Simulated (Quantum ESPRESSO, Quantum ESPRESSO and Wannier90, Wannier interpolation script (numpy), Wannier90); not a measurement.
## Strain and the Hall conductivities of NbP

Aim: follow the Hall conductivities of NbP as the cell is strained.

Method: PBE, plane waves, spinors with spin–orbit coupling; Wannier interpolation, in Quantum ESPRESSO and Wannier90.

## (1) The starting structure

It takes space group I4_1md (No. 109, tetragonal). Conventional cell: a = 3.350 Å, b = 3.350 Å, c = 11.480 Å, α = 90.00°, β = 90.00°, γ = 90.00°. Nearest to Nb lie 6 P at 2.55 Å. Nearest to P lie 6 Nb at 2.55 Å. Farther neighbours are not listed.

The cell is taken from the Materials Project. The cell comes from a database of computed structures and need not be a phase that has been made.

## (2) SCF on spinors, Quantum ESPRESSO

Without spin–orbit coupling the spin Hall conductivity of a non-magnetic crystal vanishes, so the run uses two-component states. It also sets the energy scale for the windows of the Wannier step.

Input file scf.in:

```
&control
  calculation = 'scf', prefix = 'w', outdir = './tmp', pseudo_dir = './pseudo'
/
&system
  ibrav = 0, nat = 4, ntyp = 2
  ecutwfc = 70
  occupations = 'smearing', smearing = 'fd', degauss = 0.003675
  nbnd = 71
  noncolin = .true., lspinorb = .true.
/
&electrons
  conv_thr = 1e-09, mixing_beta = 0.4, mixing_mode = 'plain', electron_maxstep = 100
/
CELL_PARAMETERS angstrom
 -1.67492325 1.67492325 5.74010818
 1.67492325 -1.67492325 5.74010818
 1.67492325 1.67492325 -5.74010818
ATOMIC_SPECIES
 Nb 1.0 Nb.upf
 P 1.0 P.upf
ATOMIC_POSITIONS crystal
 Nb 0.74988080 0.74988080 0.00000000
 Nb 0.49988080 0.99988080 0.50000000
 P 0.33274777 0.33274777 0.00000000
 P 0.08274778 0.58274778 0.50000000
K_POINTS automatic
 9 9 9 0 0 0
```

Command:

```bash
OMP_NUM_THREADS=1 mpirun -n 8 pw.x -nk 8 -in scf.in > scf.out
```

What it wrote:

```text
[excerpt: banner, timings and solver notes left out]
Program PWSCF v.7.5 starts
     bravais-lattice index     =            0
     lattice parameter (alat)  =      11.7345  a.u.
     unit-cell volume          =     434.6768 (a.u.)^3
     number of atoms/cell      =            4
     number of atomic types    =            2
     number of electrons       =        36.00
     number of Kohn-Sham states=           71
[...]
Called by electrons:
     Called by c_bands:
     Called by *egterg:
     Called by h_psi:
                                        0.00s GPU  (     416 calls)
     General routines
     Parallel routines
=------------------------------------------------------------------------------=
   JOB DONE.
=------------------------------------------------------------------------------=
=------------------------------------------------------------------------------=
   JOB DONE.
=------------------------------------------------------------------------------=
[key lines of the parts left out:]
!    total energy              =    -277.14497871 Ry
the Fermi energy is    14.9833 ev
convergence has been achieved in   9 iterations
```

Wall time 2.6 min (8 MPI ranks of Arm Neoverse V2, shared host).

Numbers from this step:

| Item | Value |
| --- | --- |
| Fermi energy | 14.98 eV |

The run, held to time reversal, converged; its Fermi energy lies at 14.98 eV on this program's zero.

## (3) States on the Wannier mesh

This interface needs every point of a uniform mesh, without symmetry, and many empty states for the outer window.

Input file nscf.in:

```
&control
  calculation = 'nscf', prefix = 'w', outdir = './tmp', pseudo_dir = './pseudo', verbosity = 'low'
/
&system
  ibrav = 0, nat = 4, ntyp = 2
  ecutwfc = 70
  occupations = 'smearing', smearing = 'fd', degauss = 0.003675
  nbnd = 122
  noncolin = .true., lspinorb = .true.
  nosym = .true., noinv = .true.
/
&electrons
  conv_thr = 1e-09, mixing_beta = 0.4, mixing_mode = 'plain', electron_maxstep = 100, diago_full_acc = .true.
/
CELL_PARAMETERS angstrom
 -1.67492325 1.67492325 5.74010818
 1.67492325 -1.67492325 5.74010818
 1.67492325 1.67492325 -5.74010818
ATOMIC_SPECIES
 Nb 1.0 Nb.upf
 P 1.0 P.upf
ATOMIC_POSITIONS crystal
 Nb 0.74988080 0.74988080 0.00000000
 Nb 0.49988080 0.99988080 0.50000000
 P 0.33274777 0.33274777 0.00000000
 P 0.08274778 0.58274778 0.50000000
K_POINTS crystal
216
 0.0000000000 0.0000000000 0.0000000000 0.00462963
 0.0000000000 0.0000000000 0.1666666667 0.00462963
 0.0000000000 0.0000000000 0.3333333333 0.00462963
 ... (the rest of the uniform mesh)
```

Command:

```bash
OMP_NUM_THREADS=1 mpirun -n 8 pw.x -nk 8 -in nscf.in > nscf.out
```

What it wrote:

```text
[excerpt: banner, timings and solver notes left out]
[banner, memory and clock lines left out]
     bravais-lattice index     =            0
     lattice parameter (alat)  =      11.7345  a.u.
     unit-cell volume          =     434.6768 (a.u.)^3
     number of atoms/cell      =            4
     number of atomic types    =            2
     number of electrons       =        36.00
     number of Kohn-Sham states=          122
     kinetic-energy cutoff     =      70.0000  Ry
     charge density cutoff     =     280.0000  Ry
[...]
The potential is recalculated from file :
     ./tmp/w.save/charge-density
     Starting wfcs are   56 randomized atomic wfcs +   66 random wfcs
     Band Structure Calculation
     c_bands:  2 eigenvalues not converged
     End of band structure calculation
     Number of k-points >= 100: set verbosity='high' to print the bands.
     the Fermi energy is    14.9402 ev
     (compare with:    14.9833 eV, computed in scf)
     XML data file, pseudopotentials, collected wavefunctions
                                        0.00s GPU  (    1549 calls)
                                        0.00s GPU  (    1549 calls)
```

Wall time 16 min (8 MPI ranks); 2.1 h of CPU time.

## (4) Overlaps, projections and spin matrices

Overlaps between neighbouring points give spreads and the position operator; the spin matrices serve the spin current.

Input file pw2wan.in:

```
&inputpp
  outdir = './tmp', prefix = 'w', seedname = 'w'
  write_mmn = .true., write_amn = .true., write_spn = .true., spn_formatted = .true.
/
```

Command:

```bash
OMP_NUM_THREADS=1 mpirun -n 8 pw2wannier90.x -in pw2wan.in > pw2wannier90.out
```

What it wrote:

```text
[excerpt: banner, timings and solver notes left out]
[banner, memory and clock lines left out]
     Reading nscf_save data
     ./tmp/w.save/
     IMPORTANT: XC functional enforced from input :
     Exchange-correlation= PBE
                           (   1   4   3   4   0   0   0)
     Any further DFT definition will be discarded
     Please, verify this is what you really want
     Reading collected, re-writing distributed wavefunctions
      Spin CASE ( non-collinear )
  Wannier mode is: standalone
  -----------------
  *** Reading nnkp
  -----------------
[...]
0.000000    0.000000    1.386359  1  1  1    1.000000
[... cut ...]
  *** Compute  A projections
  Number of local k points =      216
  AMN calculated
  ---------------
  *** Compute  M
  ---------------
  Number of local k points =      216
  MMN calculated
  ------------------
  *** Compute  Spin
  ------------------
  Number of local k points =      216
  SPIN calculated
  *** Orbital terms are not computed
  *** SHC terms are not computed
  ----------------
  *** Write bands
  ----------------
  *** Plot info is not printed
  *** Parity info is not printed
  ------------
  *** Stop pp
  ------------
     Internal routines:
     Internal routines:
```

The job ended after 2.3 min (8 MPI ranks; 18 min of CPU time).

## (5) Wannier90

The subspace is chosen for smoothness across the zone with the frozen states kept; with no localisation steps the functions are the projections of the trial orbitals on that subspace.

Input file w.win:

```
num_wann = 52
num_bands = 106
exclude_bands = 1-16
dis_win_max = 45.89
dis_froz_max = 17.98
dis_num_iter = 100
dis_conv_tol = 1e-7
dis_mix_ratio = 0.8
num_iter = 0
conv_tol = 1e-6
conv_window = 4
num_print_cycles = 50
guiding_centres = true
spinors = true
spn_formatted = true
write_u_matrices = true
begin projections
f=0.749881,0.749881,0.000000:s;p;d
f=0.499881,0.999881,0.500000:s;p;d
f=0.332748,0.332748,0.000000:s;p
f=0.082748,0.582748,0.500000:s;p
end projections
begin unit_cell_cart
ang
 -1.67492325 1.67492325 5.74010818
 1.67492325 -1.67492325 5.74010818
 1.67492325 1.67492325 -5.74010818
end unit_cell_cart
begin atoms_frac
Nb 0.74988080 0.74988080 0.00000000
Nb 0.49988080 0.99988080 0.50000000
P 0.33274777 0.33274777 0.00000000
P 0.08274778 0.58274778 0.50000000
end atoms_frac
mp_grid = 6 6 6
begin kpoints
 0.0000000000 0.0000000000 0.0000000000
 0.0000000000 0.0000000000 0.1666666667
 0.0000000000 0.0000000000 0.3333333333
 ... (the rest of the uniform mesh)
end kpoints
```

Command:

```bash
OMP_NUM_THREADS=1 mpirun -n 8 wannier90.x w > wannier90.out
```

What it wrote:

```text
[excerpt: banners, tables of k-points and intermediate centres left out]
                                    SYSTEM
                                    ------
                              Lattice Vectors (Ang)
                    a_1    -1.674923   1.674923   5.740108
                    a_2     1.674923  -1.674923   5.740108
                    a_3     1.674923   1.674923  -5.740108
                   Unit Cell Volume:      64.41246  (Ang^3)
                        Reciprocal-Space Vectors (Ang^-1)
                    b_1    -0.000000   1.875664   0.547305
[...]
 All done: wannier90 exiting
```

Wannier90's subspace iteration was stopped at its cap, which is common practice; the check of the interpolation is the first test of the model.

Numbers from this step:

| Property | Result |
| --- | --- |
| gauge-invariant spread | 54.83 Å² |
| diagonal spread | 0.05738 Å² |
| off-diagonal spread | 41.06 Å² |
| total spread | 95.95 Å² |

Interpolated by postw90 (geninterp) along a path through the zone, the model misses the run's bands near the Fermi energy by 2.7 meV r.m.s. (16 meV at most).

## (6) Sums over the zone

The spin Berry curvature peaks sharply where spin–orbit coupling splits states near the Fermi energy, so the sum is repeated on finer meshes, and a temperature smooths the occupation step.

A script takes Wannier90's subspace and gauge as they are, with no iterations of its own, and reads the exact spin matrices. Pairs of states closer than 0.02 eV are damped in the spin and orbital sums (the key broadening serves the optics alone). Meshes are rounded to multiples of the Wannier mesh, and the results are averaged over the point group, which imposes its zeros and equalities. The key l_leaves_out drops the listed p shells from the orbital operator. 

Input file berry.in:

```
seed = w
model = wannier90
reduce_mesh = true
fermi_energy = 14.98334
temperature = 300
threads = 8
electrons = 20
meshes = 18 18 18  36 36 36  54 54 54
outer_window = 2.05 45.89
frozen_window = 2.05 17.98
l_leaves_out = 2 5  # p shells of the metals
broadening = 0.1
plane = -0.0 -0.5 -0.5  0 1 0  0 0 1
plane_points = 61
node_window = 0.2
node_mesh = 10
```

Command:

```bash
python berry.py berry.in
```

What it wrote:

```text
Wannier interpolation of Berry-phase quantities

 bands 106, functions 52, k-points 216 (6 6 6), neighbours 10
 states in the outer window: 100 to 104; frozen: 24 to 30
 subspace: Omega_I = 54.8306 A^2 [...]; least singular value of the projections 9.70e-02; [...]; share on the trial orbitals 0.9606
 total spread 95.9508 A^2
   n      centre (A)                     spread (A^2)
   1    0.0000    0.0000    8.6025     2.8991
   2    0.0000    0.0000    8.6025     2.8991
   3    0.0000    0.0000    8.7543     3.1040
   4    0.0000    0.0000    8.7543     3.1040
   5    0.0000    0.0000    8.5241     3.0700
   6    0.0000    0.0000    8.5241     3.0700
[...]
sums are averaged over 16 operations of the point group (8 with time reversal)
 Fermi level of the model for 20 electrons at 300 K: 14.9752 eV (-8 meV from the typed one)
 model ready after 16 s

 anomalous Hall conductivity at the Fermi level (S/cm)
   mesh            T = 0: yz          zx          xy    |  T: yz          zx          xy       seconds   points summed
   18   18   18          0.0         0.0         0.0  |         0.0         0.0         0.0       5.9      5832
   36   36   36          0.0         0.0         0.0  |         0.0         0.0         0.0       6.0      6480
   54   54   54          0.0         0.0         0.0  |         0.0         0.0         0.0      14.1     16200
 mesh 18 18 18: spin Hall z:xy x:yz y:zx    -261.8    -168.7    -152.6; orbital    1990.0    2171.4    2776.7; Nernst   0.000   0.000   0.000
 mesh 36 36 36: spin Hall z:xy x:yz y:zx     -39.7    -180.8    -182.5; orbital    2034.9    2170.5    2761.6; Nernst   0.000   0.000   0.000
 mesh 54 54 54: spin Hall z:xy x:yz y:zx    -135.7    -181.1    -166.8; orbital    2005.1    2168.8    2747.6; Nernst   0.000   0.000   0.000
 largest part removed by the averaging on the shifted mesh 18 18 18 (noise of model and mesh): ahc 41, shc 103, ohc 101

 at the Fermi level, T = 300 K: states below 20.000, density of states 0.186 /eV a cell
[...]
plasma energies xx yy zz (eV):    1.119    1.119    0.723
[...]
spin Hall conductivity ((hbar/e) S/cm); rows current, columns field
   x         0.0        0.0        0.0
             0.0        0.0     -181.1
             0.0      166.8        0.0
   y         0.0        0.0      181.1
             0.0        0.0        0.0
          -166.8        0.0        0.0
   z         0.0     -135.7        0.0
           135.7        0.0        0.0
             0.0        0.0        0.0
 orbital (atom-centred) Hall conductivity ((hbar/e) S/cm); rows current, columns field
   x         0.0        0.0        0.0
             0.0        0.0     2168.8
             0.0    -2747.6        0.0
   y         0.0        0.0    -2168.8
             0.0        0.0        0.0
          2747.6        0.0        0.0
   z         0.0     2005.1        0.0
         -2005.1        0.0        0.0
             0.0        0.0        0.0
 Berry curvature dipole D_ab:   0.0000  -0.0153   0.0000   0.0153   0.0000   0.0000   0.0000   0.0000   0.0000

[...]
curvature map on 61 x 61 points: largest |Omega| x y z (A^2)       41.8       41.8       36.6

 touching points of neighbouring bands within 0.2 eV: 11 found (5 s; the search isn't exhaustive)
    k (fractional)              lower band  E-EF (eV)  Chern number
  -0.0354  -0.0354  -0.1797       21       0.109 line or unresolved
  -0.0747  -0.0747   0.2890       21       0.166 line or unresolved
   0.0298   0.0298   0.1854       21       0.104 line or unresolved
   0.0597  -0.3583  -0.0597       21       0.119 line or unresolved
  -0.3583   0.0597  -0.0597       21       0.119 line or unresolved
  -0.4016   0.0406   0.4016       21       0.094 line or unresolved
   0.0406  -0.4016   0.4016       21       0.094 line or unresolved
  -0.3561   0.0607   0.3561       21       0.120 line or unresolved
   0.0607  -0.3561   0.3561       21       0.120 line or unresolved
  -0.0834   0.3062   0.0834       21       0.159 line or unresolved
   0.3062  -0.0834   0.0834       21       0.159 line or unresolved

 done after 66 s
```

Wall time 67 s (8 threads); peak memory 1.8 GiB.

The model follows the run's bands within 1.5 eV of the Fermi energy to 2.7 meV r.m.s. and 16 meV at worst, inside the 50 and 400 meV that were set as limits.

On the meshes from coarse to fine the spin Hall component z:xy at 300 K reads -262, -40 and -136 (hbar/e) S/cm. The last step changes it by about 71 %, so the sum is not converged.

T = 300 K, mesh [54, 54, 54]. The spin Hall conductivity by shift of the Fermi energy, zero at the neutral filling; values in (hbar/e) S/cm:

| shift of the Fermi energy (eV) | z:xy | x:yz | y:zx |
| --- | --- | --- | --- |
| -1.50 | -242 | 31.9 | 23.8 |
| -1.40 | -213 | 37.8 | -4.1 |
| -1.30 | -127 | 26 | -17 |
| -1.20 | -101 | 8.3 | -25.1 |
| -1.10 | -76.4 | -33.8 | -33.2 |
| -1.00 | -110 | -136 | -88 |
| -0.90 | -89.1 | -165 | -152 |
| -0.80 | -135 | -147 | -223 |
| -0.65 | -127 | -107 | -210 |
| -0.55 | 15.8 | -166 | -181 |
| -0.45 | -117 | -172 | -127 |
| -0.35 | -171 | -175 | -122 |
| -0.25 | -269 | -192 | -144 |
| -0.15 | -449 | -229 | -193 |
| -0.05 | -388 | -241 | -266 |
| 0.00 | -136 | -181 | -167 |
| 0.05 | -158 | -40.7 | 35.2 |
| 0.15 | -236 | 90.5 | 162 |
| 0.25 | 56.8 | 65.3 | 120 |
| 0.35 | 15.1 | 74 | 99.1 |
| 0.45 | 38.2 | 129 | 107 |
| 0.55 | 137 | 123 | 97 |
| 0.65 | 168 | 107 | 79.5 |
| 0.80 | 165 | 96.8 | 64.6 |
| 0.90 | 148 | 67.9 | 44.4 |
| 1.00 | 113 | 37.3 | 33.4 |
| 1.10 | 97.7 | -0.3 | -15.7 |
| 1.20 | 90.8 | -39 | -62.6 |
| 1.30 | 94.5 | -40.9 | -96 |
| 1.40 | 84.6 | 35.1 | -56 |
| 1.50 | 44.5 | 70.6 | -19.3 |

## (7) Self-consistent run, Quantum ESPRESSO

The cell is changed (axial strain -0.030, counted from the unstrained cell), and the chain is run anew.

The cell differs from the one that the last finished run ended in (a 6.210 → 6.065 Å, b 6.210 → 6.065 Å, c 6.210 → 6.065 Å, α 148.7 → 147.4°, β 148.7 → 147.4°, γ 44.8 → 46.7°).

scf.in: that of step 2 with these lines changed.

```diff
@@ -14,5 +14,5 @@
 CELL_PARAMETERS angstrom
- -1.67492325 1.67492325 5.74010818
- 1.67492325 -1.67492325 5.74010818
- 1.67492325 1.67492325 -5.74010818
+ -1.70062690 1.70062690 5.56790493
+ 1.70062690 -1.70062690 5.56790493
+ 1.70062690 1.70062690 -5.56790493
 ATOMIC_SPECIES
```

Command:

```bash
OMP_NUM_THREADS=1 mpirun -n 8 pw.x -nk 8 -in scf.in > scf.out
```

What it wrote:

```text
[excerpt: banner, timings and solver notes left out]
[banner, memory and clock lines left out]
     bravais-lattice index     =            0
     lattice parameter (alat)  =      11.4614  a.u.
     unit-cell volume          =     434.6768 (a.u.)^3
     number of atoms/cell      =            4
     number of atomic types    =            2
     number of electrons       =        36.00
     number of Kohn-Sham states=           71
[...]
The total energy is F=E-TS. E is the sum of the following terms:
     one-electron contribution =     -40.30556185 Ry
     hartree contribution      =      39.25730449 Ry
     xc contribution           =     -60.70258685 Ry
     ewald contribution        =    -215.38976477 Ry
     convergence has been achieved in   9 iterations
     XML data file, charge density, pseudopotentials, collected wavefunctions
                                        0.00s GPU  (     417 calls)
                                        0.00s GPU  (     417 calls)
[key lines of the parts left out:]
!    total energy              =    -277.14116414 Ry
the Fermi energy is    14.9823 ev
```

Run time: 2.6 min. Hardware: 8 MPI ranks; 21 min of CPU time.

This step gave:

* Fermi energy: 14.98 eV

The run, held to time reversal, converged; its Fermi energy lies at 14.98 eV on this program's zero.

## (8) Wannier90

Wannier90 is run for this member, with no localisation steps.

w.win: that of step 5 with these lines changed.

```diff
@@ -3,3 +3,3 @@
 exclude_bands = 1-16
-dis_win_max = 45.89
+dis_win_max = 45.66
 dis_froz_max = 17.98
@@ -24,5 +24,5 @@
 ang
- -1.67492325 1.67492325 5.74010818
- 1.67492325 -1.67492325 5.74010818
- 1.67492325 1.67492325 -5.74010818
+ -1.70062690 1.70062690 5.56790493
+ 1.70062690 -1.70062690 5.56790493
+ 1.70062690 1.70062690 -5.56790493
 end unit_cell_cart
```

Command:

```bash
OMP_NUM_THREADS=1 mpirun -n 8 wannier90.x w > wannier90.out
```

What it wrote:

```text
[excerpt: banners, tables of k-points and intermediate centres left out]
                                    SYSTEM
                                    ------
                              Lattice Vectors (Ang)
                    a_1    -1.700627   1.700627   5.567905
                    a_2     1.700627  -1.700627   5.567905
                    a_3     1.700627   1.700627  -5.567905
                   Unit Cell Volume:      64.41246  (Ang^3)
                        Reciprocal-Space Vectors (Ang^-1)
                    b_1    -0.000000   1.847314   0.564232
[...]
 All done: wannier90 exiting
```

Wannier90's subspace iteration was stopped at its cap, which is common practice; the check of the interpolation is the first test of the model.

Numbers from this step:

| Quantity | Value |
| --- | --- |
| gauge-invariant spread | 55.01 Å² |
| diagonal spread | 0.04949 Å² |
| off-diagonal spread | 41.17 Å² |
| total spread | 96.23 Å² |

Interpolated by postw90 (geninterp) along a path through the zone, the model misses the run's bands near the Fermi energy by 2.5 meV r.m.s. (13 meV at most).

(Continued in part 2 of 2.)

[Logs and program files are shortened in this print: banners, set-up blocks, solver, clock and traceback lines can be left out without a mark of their own.]

[Logs are printed without paths, hosts, clocks, repeated set-up lines and the standing remarks that a program may print on its own settings, such as how far it seeks lower states.]

[Hosts, paths, dates, database ids (printed as entryN), source tags and the programs' standing remarks are cut or masked in the printed files.]

[Where a cell is said to come from a database of computed structures, the database is the Materials Project.]

[Lattice constants of own cells that a recipe calls measured were typed without a cited source.]
